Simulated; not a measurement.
# Trilayer GeS: surface electronic structure, part 2 of 2

Wanted: the bands by layer, the work function or ionisation potential, and valence spectra of trilayer GeS.

DFT, LDA, plane-wave PAW, default files, scalar-relativistic.

So far: The structure; Layer-resolved bands, DOS and potential.

## 2. Layer-resolved bands, DOS and potential (continued)

Sums over each group's atoms; a table of it gives point samples, which can step over narrow peaks. DOS of the group against E, zero at the valence-band maximum; 7 of 25 lines; values in states/eV:

| E (eV) | other layers: S 3p | layer 1: S 3p | layer 3: S 3p | middle: S 3p | layer 2: S 3p | other layers: Ge 4p | other layers: Ge 4s |
| --- | --- | --- | --- | --- | --- | --- | --- |
| -26 | 0 | 0 | 0 | 0 | 0 | 0 | 0 |
| -24 | 6.2e-4 | 3.5e-4 | 3.5e-5 | 3.5e-5 | 2.7e-4 | 1.1e-4 | 7.6e-6 |
| -22 | 0 | 0 | 0 | 0 | 0 | 0 | 0 |
| -20 | 0 | 0 | 0 | 0 | 0 | 0 | 0 |
| -18 | 0 | 0 | 0 | 0 | 0 | 0 | 0 |
| -16 | 0 | 0 | 0 | 0 | 0 | 0 | 0 |
| -14 | 0.0349 | 0.0159 | 0.0176 | 0.0176 | 0.0189 | 0.209 | 0.207 |
| -12 | 0.00129 | 6.9e-4 | 8.3e-4 | 8.3e-4 | 6.0e-4 | 0.0209 | 0.00565 |
| -10 | 0 | 0 | 0 | 0 | 0 | 0 | 0 |
| -8 | 0.624 | 0.325 | 0.241 | 0.241 | 0.299 | 0.108 | 1.07 |
| -6 | 0.160 | 0.0770 | 0.0411 | 0.0411 | 0.0835 | 0.0584 | 0.184 |
| -4 | 1.69 | 0.829 | 0.706 | 0.706 | 0.864 | 0.805 | 0.0992 |
| -2 | 1.84 | 0.938 | 0.913 | 0.913 | 0.905 | 0.582 | 0.159 |
| 0 | 0.403 | 0.201 | 0.280 | 0.280 | 0.203 | 0.0785 | 0.159 |
| 2 | 0.415 | 0.193 | 0.265 | 0.265 | 0.223 | 1.28 | 0.135 |

Simulated valence spectra by photon energy, shown to 13 eV, since a deeper line would dwarf them at some energies; the 100 % can be that line's tail at the edge; this run's widths, added to any smearing of the DOS itself: Gaussian 0.45 eV, Lorentzian 0.05 eV plus 0.05 an eV of depth. Intensity against binding energy, zero at the valence-band maximum; values in % of the maximum within 13 eV:

| binding energy (eV) | 21.2 eV | 40.8 eV | 1486.7 eV | 2150 eV | 9251.7 eV |
| --- | --- | --- | --- | --- | --- |
| -1.0 | 1.17 | 1.75 | 1.86 | 1.51 | 1.06 |
| -0.5 | 2.58 | 3.33 | 3.08 | 2.66 | 2.31 |
| 0.0 | 24.7 | 28.3 | 22.7 | 21.6 | 24.4 |
| 0.5 | 61.0 | 69.8 | 52.2 | 49.4 | 53.1 |
| 1.0 | 76.2 | 85.1 | 62.7 | 58.9 | 59.9 |
| 1.5 | 70.3 | 74.5 | 50.1 | 45.4 | 40.1 |
| 2.0 | 93.0 | 93.8 | 56.1 | 48.3 | 34.2 |
| 2.5 | 97.0 | 97.3 | 56.7 | 48.3 | 31.0 |
| 3.0 | 85.4 | 86.2 | 50.8 | 43.3 | 27.5 |
| 3.5 | 85.5 | 85.6 | 52.2 | 44.9 | 29.0 |
| 4.0 | 82.7 | 82.2 | 51.5 | 44.6 | 29.2 |
| 4.5 | 65.9 | 65.5 | 44.3 | 38.9 | 27.5 |
| 5.0 | 49.5 | 50.6 | 37.6 | 33.8 | 26.6 |
| 5.5 | 24.7 | 29.3 | 25.3 | 23.7 | 22.8 |
| 6.0 | 12.8 | 21.9 | 22.3 | 22.0 | 26.0 |
| 6.5 | 11.9 | 25.7 | 28.2 | 28.7 | 37.0 |
| 7.0 | 14.4 | 31.6 | 35.6 | 36.5 | 48.9 |
| 7.5 | 19.8 | 45.0 | 50.6 | 52.8 | 74.0 |
| 8.0 | 23.7 | 53.6 | 61.9 | 65.1 | 94.0 |
| 8.5 | 20.3 | 44.9 | 56.0 | 59.0 | 86.3 |
| 9.0 | 13.7 | 29.8 | 39.3 | 41.2 | 59.2 |
| 9.5 | 5.05 | 12.8 | 17.1 | 17.1 | 22.5 |
| 10.0 | 1.94 | 7.58 | 9.96 | 9.37 | 10.3 |
| 10.5 | 1.12 | 7.45 | 9.52 | 8.73 | 8.48 |
| 11.0 | 0.772 | 9.81 | 11.9 | 11.0 | 10.3 |
| 11.5 | - | 17.7 | 19.8 | 19.0 | 17.9 |
| 12.0 | - | 46.3 | 48.5 | 47.9 | 46.8 |
| 12.5 | - | 91.2 | 94.4 | 94.2 | 93.7 |

Maxima picked by a test of local sharpness, so broad peaks and shoulders can be missing; peaks within 0.45 eV of a curve's cut are left out. Valence peaks, by row:

| photon energy (eV) | binding energy (eV) | height (% of the maximum within 13 eV) | main shell | its share (%) |
| --- | --- | --- | --- | --- |
| 21.2 | 7.896 | 23.96 | S 3p | 87.44 |
| 21.2 | 3.696 | 86.86 | S 3p | 76.13 |
| 21.2 | 2.296 | 100 | S 3p | 82.31 |
| 21.2 | 0.8957 | 78.12 | S 3p | 77.23 |
| 40.8 | 24.35 | 494.9 | Ge 3d | 99.88 |
| 40.8 | 12.65 | 95.43 | S 3s | 87.47 |
| 40.8 | 7.896 | 54.39 | Ge 4s | 39.27 |
| 40.8 | 3.646 | 86.71 | S 3p | 75.76 |
| 40.8 | 2.246 | 100 | S 3p | 80.61 |
| 40.8 | 0.8957 | 87.78 | S 3p | 68.04 |
| 1487 | 24.4 | 1184 | Ge 3d | 99.96 |
| 1487 | 12.7 | 100 | S 3s | 81.96 |
| 1487 | 7.946 | 62.26 | Ge 4s | 64.99 |
| 1487 | 3.696 | 53.27 | S 3p | 48.59 |
| 1487 | 2.246 | 58.49 | S 3p | 55.27 |
| 1487 | 0.8957 | 64.6 | S 3p | 36.57 |
| 2150 | 24.4 | 751.9 | Ge 3d | 99.93 |
| 2150 | 12.7 | 100 | S 3s | 82.93 |
| 2150 | 7.946 | 65.42 | Ge 4s | 71.16 |
| 2150 | 3.696 | 45.92 | S 3p | 41.29 |
| 2150 | 2.246 | 49.89 | S 3p | 47.48 |
| 2150 | 0.8957 | 60.73 | Ge 4s | 43.4 |
| 9252 | 24.4 | 99.38 | Ge 3d | 99.51 |
| 9252 | 12.7 | 100 | S 3s | 81.98 |
| 9252 | 7.946 | 94.28 | Ge 4s | 86.91 |
| 9252 | 3.696 | 29.69 | Ge 4s | 36.07 |
| 9252 | 0.8957 | 62.28 | Ge 4s | 74.52 |

The planar mean, electrostatic potential oscillates, so the rows of the table below give means over windows of 2.42 Å about each position, cut where the curve ends. Its maxima inside the range that stand out by 2 % of the span (Å: eV): 9.2: 1.65, 11.6: 1.74, 14.1: 1.67, 16.6: 1.74, 18.9: 1.65. Its minima: 8.1: -9.76, 10.4: -9.84, 12.9: -9.60, 15.3: -9.60, 17.7: -9.84, 20.1: -9.76.

From the valence-band maximum. The planar mean, electrostatic potential by z; means over each step:

z (Å), planar mean, electrostatic potential (eV) and a bar from the least value:
```
     1.21       5.17 ##############################
     3.63       5.17 ##############################
     6.05       4.39 ###########################
     8.47      -4.01 
    10.89      -4.00 
    13.31      -4.02 
    15.73      -3.90 #
    18.15      -4.13 
    20.57      -2.97 ####
    22.99       5.11 ##############################
    25.41       5.17 ##############################
    27.83       5.17 ##############################
```

The intensity has structure finer than the step of the table below, so its rows give means over 2 eV, whole bins alone (the curve runs from -26.3 to 1.38 eV). Peaks (eV: height): Ge K-beta valence -13.0: 30.7, -3.3: 100.0; Ge K-beta valence, E along x -12.8: 34.2, -3.6: 107; Ge K-beta valence, E along y -13.1: 28.2, -2.8: 104; Ge K-beta valence, E along z -13.1: 30.1, -1.5: 102; Ge L3-N1 -8.1: 100.0, -0.8: 51.1.

Shapes are the site's partial DOS without matrix elements, which overweights lines from ligand s bands. The intensity by emission energy less the core level's binding energy, zero at the valence-band maximum; means over each step; 7 of 10 lines; values in % of the unpolarised maximum:

| emission energy less the core level's binding energy (eV) | Ge K-beta valence | Ge K-beta valence, E along x | Ge K-beta valence, E along y | Ge K-beta valence, E along z | Ge L3-N1 | S K-beta | S K-beta, E along x |
| --- | --- | --- | --- | --- | --- | --- | --- |
| -24 | 1.15 | 1.15 | 1.11 | 1.19 | 0.494 | 0.308 | 0.311 |
| -22 | 1.51 | 1.50 | 1.46 | 1.56 | 0.671 | 0.258 | 0.259 |
| -20 | 2.21 | 2.20 | 2.14 | 2.28 | 1.00 | 0.310 | 0.311 |
| -18 | 3.82 | 3.80 | 3.70 | 3.96 | 1.79 | 0.430 | 0.431 |
| -16 | 9.16 | 8.96 | 8.94 | 9.59 | 5.38 | 0.757 | 0.749 |
| -14 | 24.5 | 25.3 | 23.3 | 24.8 | 18.6 | 2.10 | 2.06 |
| -12 | 24.3 | 27.7 | 21.6 | 23.5 | 15.3 | 2.49 | 2.44 |
| -10 | 15.8 | 16.3 | 14.7 | 16.5 | 31.4 | 7.07 | 7.39 |
| -8 | 24.0 | 23.4 | 22.8 | 25.8 | 88.2 | 23.0 | 25.7 |
| -6 | 48.0 | 48.9 | 46.5 | 48.6 | 40.0 | 27.4 | 26.8 |
| -4 | 92.8 | 98.9 | 92.8 | 86.9 | 21.9 | 77.0 | 79.9 |
| -2 | 89.8 | 73.4 | 97.0 | 99.1 | 34.0 | 91.0 | 88.5 |
| 0 | 45.9 | 25.5 | 49.9 | 62.1 | 31.4 | 38.1 | 26.6 |

The spectra weight each projected shell by its atomic cross section (Dirac–Hartree–Slater) and angular factor, for unpolarised light with the analyser at 54.7° from the beam. Broadening, on top of any smearing of the DOS itself: a Gaussian of 0.45 eV and a Lorentzian of 0.05 eV plus 0.05 times the binding energy (full widths), Fermi edge at 20 K. Each atom is damped by exp[−depth/(λ cos θ)], θ = 0° from the normal, λ from the universal curve. Curves are cut 10 eV under the photon energy, above any shell that the free atom's threshold puts out of reach, or at the lower edge of the window: 11.2 eV at 21.2 eV, 26.3 eV at 40.8 eV, 26.3 eV at 1486.7 eV, 26.3 eV at 2150 eV and 26.3 eV at 9251.7 eV. Dipole terms alone, which is rough above 3 keV; no background, satellites or final-state effects.

How the area divides among the shells (%):

| shell | 21.2 eV | 40.8 eV | 1486.7 eV | 2150 eV | 9251.7 eV |
| --- | --- | --- | --- | --- | --- |
| Ge 4s | 0.1 | 4.9 | 5.7 | 9.2 | 40.9 |
| Ge 4p | 20.8 | 4.5 | 3.1 | 4.2 | 6.7 |
| Ge 3d | 0.0 | 57.4 | 79.2 | 71.2 | 23.6 |
| S 3s | 0.0 | 12.4 | 7.2 | 10.3 | 25.7 |
| S 3p | 79.1 | 20.8 | 4.8 | 5.0 | 3.3 |

Regions along c: top from 17.7 to 24.2 Å, middle from 11.6 to 16.5 Å. The top region's edge passes close to a layer, so the weights are only a guide.

States with weight above 0.08 nearest the zero at X of the zone, within the window kept, -7.3 to 3.6 eV (levels that the program groups as degenerate share a row):

| E (eV) | weight, total | weight, top | weight, middle |
| --- | --- | --- | --- |
| -2.52 | 2.00 | 0.50 | 0.73 |
| -2.18 | 2.00 | 0.68 | 0.38 |
| -1.73 | 2.00 | 0.22 | 1.08 |
| -1.36 | 2.00 | 0.40 | 0.82 |
| -1.14 | 2.00 | 0.84 | 0.13 |
| 1.61 | 2.00 | 0.48 | 0.63 |
| 1.69 | 2.00 | 0.41 | 0.89 |
| 1.92 | 2.00 | 0.62 | 0.50 |
| 2.43 | 2.00 | 0.61 | 0.54 |
| 2.72 | 2.00 | 0.50 | 0.45 |

States with weight above 0.08 nearest the zero at Γ of the zone, within the window kept, -7.3 to 3.6 eV (levels that the program groups as degenerate share a row):

| E (eV) | weight, total | weight, top | weight, middle |
| --- | --- | --- | --- |
| -2.22 | 1.00 | 0.22 | 0.51 |
| -2.00 | 1.00 | 0.33 | 0.15 |
| -1.96 | 1.00 | 0.21 | 0.48 |
| -1.80 | 1.00 | 0.38 | 0.04 |
| -1.55 | 1.00 | 0.22 | 0.43 |
| -1.04 | 1.00 | 0.27 | 0.29 |
| -0.83 | 1.00 | 0.19 | 0.47 |
| -0.27 | 1.00 | 0.29 | 0.17 |
| -0.03 | 1.00 | 0.17 | 0.43 |
| 1.67 | 1.00 | 0.31 | 0.26 |

States with weight above 0.08 nearest the zero at Y of the zone, within the window kept, -7.3 to 3.6 eV (levels that the program groups as degenerate share a row):

| E (eV) | weight, total | weight, top | weight, middle |
| --- | --- | --- | --- |
| -2.75 | 2.00 | 0.29 | 1.00 |
| -2.23 | 2.00 | 0.84 | 0.21 |
| -2.21 | 2.00 | 0.47 | 0.79 |
| -1.69 | 2.00 | 0.51 | 0.69 |
| -0.94 | 2.00 | 0.38 | 0.97 |
| -0.58 | 2.00 | 0.74 | 0.21 |
| -0.10 | 2.00 | 0.41 | 0.94 |
| 1.41 | 2.00 | 0.32 | 0.92 |
| 2.13 | 2.00 | 0.86 | 0.05 |
| 2.34 | 2.00 | 0.22 | 0.96 |

States with weight above 0.08 nearest the zero at S of the zone, within the window kept, -7.3 to 3.6 eV (levels that the program groups as degenerate share a row):

| E (eV) | weight, total | weight, top | weight, middle |
| --- | --- | --- | --- |
| -4.76 | 2.00 | 0.61 | 0.46 |
| -4.19 | 2.00 | 0.66 | 0.28 |
| -3.92 | 2.00 | 0.55 | 0.80 |
| -3.53 | 2.00 | 0.52 | 0.71 |
| -1.95 | 2.00 | 0.52 | 0.62 |
| -1.23 | 2.00 | 0.57 | 0.41 |
| -1.11 | 2.00 | 0.36 | 0.99 |
| 3.12 | 2.00 | 0.52 | 0.52 |
| 3.23 | 2.00 | 0.39 | 1.00 |
| 3.47 | 2.00 | 0.58 | 0.60 |

The largest force component on a free atom is 0.106 eV/Å, so the geometry isn't quite at rest for these settings.

## 3. Outcome

| Item | Value |
| --- | --- |
| ionisation potential | 5.17 eV |
| electron affinity (Kohn–Sham) | 3.91 eV |

The valence top of trilayer GeS lies 5.17 eV below the vacuum and the lowest empty level 3.91 eV. The gap on the path is indirect, from a point between X and Γ to a point between Γ and Y. At 21.2 eV the valence spectrum has its highest listed peaks within 10.8 eV at 0.9 eV (S 3p), 2.3 eV (S 3p) and 3.7 eV (S 3p). At 1486.7 eV the valence spectrum has its highest listed peaks within 13 eV at 0.9 eV (mixed, S 3p leading), 2.2 eV (S 3p), 3.7 eV (mixed, S 3p leading), 7.9 eV (Ge 4s) and 12.7 eV (S 3s), and the deeper Ge 3d line at 24.4 eV is higher still (without the spin–orbit splitting that a measurement shows). The shell named is the one with most of the intensity, cross sections included, not always the one with most states there. In the main run, from 1486.7 eV towards hard X-rays the Ge 4s share grows by 35 points, as its cross section falls more slowly with photon energy than those of the shells it gains on. The in-plane lattice is the parent's, not this functional's own, and band edges are sensitive to such strain. Where the k-mesh misses a band edge that the path finds, ionisation potential and affinity are moved to the path's edges (step: bands). Semilocal functionals put filled localised shells such as Ge 3d too near the top of the filled states. The affinity uses the Kohn–Sham gap, which is too small, so the true affinity is lower and the true ionisation potential usually higher.

The run (SCF, states at listed k-points and DOS, LDA, GeS, 12 atoms, k-mesh 8×6×1, cutoff 420 eV) took 73 s on 4 threads of Arm Neoverse V1, shared host.

[Logs are printed without paths, hosts, clocks, repeated set-up lines and the standing remarks that a program may print on its own settings, such as how far it seeks lower states.]

[Hosts, paths, dates, database ids (printed as entryN), source tags and the programs' standing remarks are cut or masked in the printed files.]

[Maps of the electrostatic potential energy from the program leave out the sawtooth potential of an applied field or a dipole correction, so their vacuum need not be flat; work functions include it.]
